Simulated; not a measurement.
# TaC (Fm-3m): phonons up a ladder of methods, part 2 of 2

Wanted: the same phonon run on TaC (Fm-3m) at several levels of theory.

DFT PBEsol, scalar-relativistic, plane waves, PAW (the session's first sound run).

So far, highest optical mode at the zone centre (no LO-TO term) (cm⁻¹): step 4 (phonons at this level, spin none, level PBEsol, PAW) 565; step 6 (LDA, PAW, cell volume -1.7 %) 574; step 8 (PBE, PAW, cell volume +2.4 %) 542.

The database entry behind the starting cell differs from later determinations by our own check (0.1 to 0.3 % short, probably kX units), so it need not match the best structure at ambient conditions.

## Step 10: Phonons at this level, spin none, level PBE+D3(BJ), PAW

File input.yaml:

```yaml
crystal:
  lattice:
    - [0.0, 2.2221483623, 2.2221483623]
    - [2.2221483623, 0.0, 2.2221483623]
    - [2.2221483623, 2.2221483623, 0.0]
  atoms:
    - { symbol: Ta, position: [0.0, 0.0, 0.0] }
    - { symbol: C, position: [0.5, 0.5, 0.5] }
kpoints:
  mp_grid: { grid: [16, 16, 16] }
hamiltonian:
  xc: pbe
  dispersion: d3bj
scf:
  occupations: { method: methfessel_paxton, width: 0.2 }
output:
  eigenvalues: true
phonons:
  method: dfpt
```

The run is started by

```sh
$ dft run input.yaml --threads 4 --pin off --max-ram 16384MiB --backend cpu --events-out ev --progress --plain --runs-dir out
```

Wall time 8.2 s (4 threads of Arm Neoverse V1, shared host); peak memory 0.59 GiB.

The highest optical mode at the zone centre (no LO-TO term) is 564.2 cm⁻¹, -0.5 cm⁻¹ against the base run, at a volume +0.3 % from the base.

## Step 11: Relaxation at the next level, spin spin-orbit, level PBE+SOC, PAW

PBE is the common GGA; it tends to give cells a little large. Spin-orbit coupling is switched on, since it can soften modes where heavy elements set the states near the gap or the Fermi level. The cell is relaxed at this level first, starting from the base cell; the level goes from PBEsol, PAW to PBE+SOC, PAW. More than one thing changes, so a shift can't be laid on one alone.

This step: DFT PBE, spin-orbit coupling, plane waves, PAW.

File input.yaml:

```yaml
crystal:
  lattice:
    - [0.0, 2.2197748542, 2.2197748542]
    - [2.2197748542, 0.0, 2.2197748542]
    - [2.2197748542, 2.2197748542, 0.0]
  atoms:
    - { symbol: Ta, position: [0.0, 0.0, 0.0] }
    - { symbol: C, position: [0.5, 0.5, 0.5] }
kpoints:
  mp_grid: { grid: [16, 16, 16] }
hamiltonian:
  xc: pbe
  pseudopotentials: { kind: paw_fr }
scf:
  occupations: { method: methfessel_paxton, width: 0.2 }
output:
  forces: true
  stress: true
  eigenvalues: true
magnetization:
  noncollinear: true
  spin_orbit: true
relax:
  adjacent_minimum: "off"
  f_tol: 0.001
  max_steps: 60
  cell: { stress_tol: 0.01 }
```

It took 26 s on 4 threads; peak memory 0.52 GiB; 99 s of CPU time.

Relaxation path:

```tsv
step	energy less that of the first step (eV)	largest force component (eV/Å)	pressure (GPa)	volume (Å³)
1	0.0000	0.0000	7.79	21.88
2	-0.0070	0.0000	-3.94	22.66
3	-0.0110	0.0000	-0.15	22.39
4	-0.0110	0.0000	0.00	22.38
5*	-0.0121	0.0000	0.06	22.38
6	-0.0121	0.0000	0.00	22.38
7*	-0.0121	0.0000	0.00	22.38
```

Relaxation steps marked * repeat the geometry before them on a plane-wave basis chosen anew for their cell, so energy and pressure can jump there.

Forces are held to the 48 operations that the run works with; a distortion that breaks them can't arise in this run.

```tsv
conventional cell, symmetrised	before	after	change
a (Å)	4.440	4.474	+0.8 %
b (Å)	4.440	4.474	+0.8 %
c (Å)	4.440	4.474	+0.8 %
volume (Å³/atom)	10.94	11.19	+2.3 %
```

Final coordinates:

```
Ta C
1.0
     0.00000    2.23677    2.23677
     2.23677    0.00000    2.23677
     2.23677    2.23677    0.00000
Ta C
1 1
Cartesian
  0.0000 0.0000 0.0000
  2.2368 2.2368 2.2368
```

The volume is 11.19 Å³/atom, +2.3 % against the base level.

## Step 12: Phonons at this level, spin spin-orbit, level PBE+SOC, PAW

input.yaml, the sections that differ from step 11:

```yaml
crystal:
  lattice:
    - [0.0, 2.2367680674, 2.2367680674]
    - [2.2367680674, 0.0, 2.2367680674]
    - [2.2367680674, 2.2367680674, 0.0]
  atoms:
    - { symbol: Ta, position: [0.0, 0.0, 0.0] }
    - { symbol: C, position: [0.5, 0.5, 0.5] }
output:
  eigenvalues: true
phonons:
  method: dfpt
# kpoints, hamiltonian, scf, magnetization: as in step 11
# relax: removed
```

Run time: 43 s. Hardware: 4 threads; peak memory 1.5 GiB.

The highest optical mode at the zone centre (no LO-TO term) is 540.5 cm⁻¹, -24.2 cm⁻¹ against the base run, at a volume +2.3 % from the base.

## Step 13: Side by side

Times are for 4 threads of Arm Neoverse V1, shared host. The series side by side:

```tsv
no.	level	highest optical mode at the zone centre (no LO-TO term) (cm⁻¹)	volume per atom (Å³)	time	memory (GiB)
1	PBEsol, PAW	564.8	10.94	8.4 s	0.59
2	LDA, PAW	573.9	10.75	8.2 s	0.58
3	PBE, PAW	541.5	11.20	8.3 s	0.60
4	PBE+D3(BJ), PAW	564.2	10.97	8.2 s	0.59
5	PBE+SOC, PAW	540.5	11.19	43 s	1.5
```

## Step 14: The ladder

All rungs together, with their cost.

Cost is the CPU time of the rung's last relaxation and its phonon run. Ladder, by row:

```tsv
level	volume (Å³/atom)	gap on mesh (eV)	highest optical mode at Γ (cm⁻¹)	lowest solved mode, acoustic zeros apart (cm⁻¹)	highest frequency (cm⁻¹)	zero-point energy (eV/cell)	mean ε∞	core-minutes
PBEsol, PAW	10.94	0	564.8	564.8	–	–	–	0.7
LDA, PAW	10.75	0	573.9	573.9	–	–	–	0.8
PBE, PAW	11.2	0	541.5	541.5	–	–	–	0.8
PBE+D3(BJ), PAW	10.97	0	564.2	564.2	–	–	–	0.7
PBE+SOC, PAW	11.19	0	540.5	540.5	–	–	–	4.3
```

## Step 15: Results

| Property | Result |
| --- | --- |
| highest optical mode at the zone centre (no LO-TO term), PBEsol, PAW | 565 cm⁻¹ |
| highest optical mode at the zone centre (no LO-TO term), LDA, PAW | 574 cm⁻¹ |
| highest optical mode at the zone centre (no LO-TO term), PBE, PAW | 542 cm⁻¹ |
| highest optical mode at the zone centre (no LO-TO term), PBE+D3(BJ), PAW | 564 cm⁻¹ |
| highest optical mode at the zone centre (no LO-TO term), PBE+SOC, PAW | 541 cm⁻¹ |

**Reading.** By the CPU time of the phonon run, the cheapest rung within 2 % of the dearest one (PBE+SOC, PAW, 541 cm⁻¹) in this frequency is PBE, PAW (542 cm⁻¹). Cost alone does not say which rung is right; that takes a measurement or a higher method. Across the rungs the highest optical mode at the zone centre (no LO-TO term) spans 541 cm⁻¹ (PBE+SOC, PAW) to 574 cm⁻¹ (LDA, PAW), a spread of 5.9 % of the base value, while the cell spans 10.75 (LDA, PAW) to 11.20 Å³/atom (PBE, PAW). The phonon runs cost from 30 s (LDA, PAW) to 2.7 min (PBE+SOC, PAW) of CPU time. With no gap, or one that is small against the smearing, the frequencies hang on the k mesh and the smearing, most of all near Kohn anomalies. The phonon runs are without spin polarisation, although the cell has an odd electron count. In the phonons the program treats the change of the C6 weights of the dispersion term with coordination only in part. These are harmonic frequencies at zero temperature: anharmonic shifts, linewidths and thermal expansion are left out.

[Logs are printed without paths, hosts, clocks, repeated set-up lines and the standing remarks that a program may print on its own settings, such as how far it seeks lower states.]

[Hosts, paths, dates, database ids (printed as entryN), source tags and the programs' standing remarks are cut or masked in the printed files.]
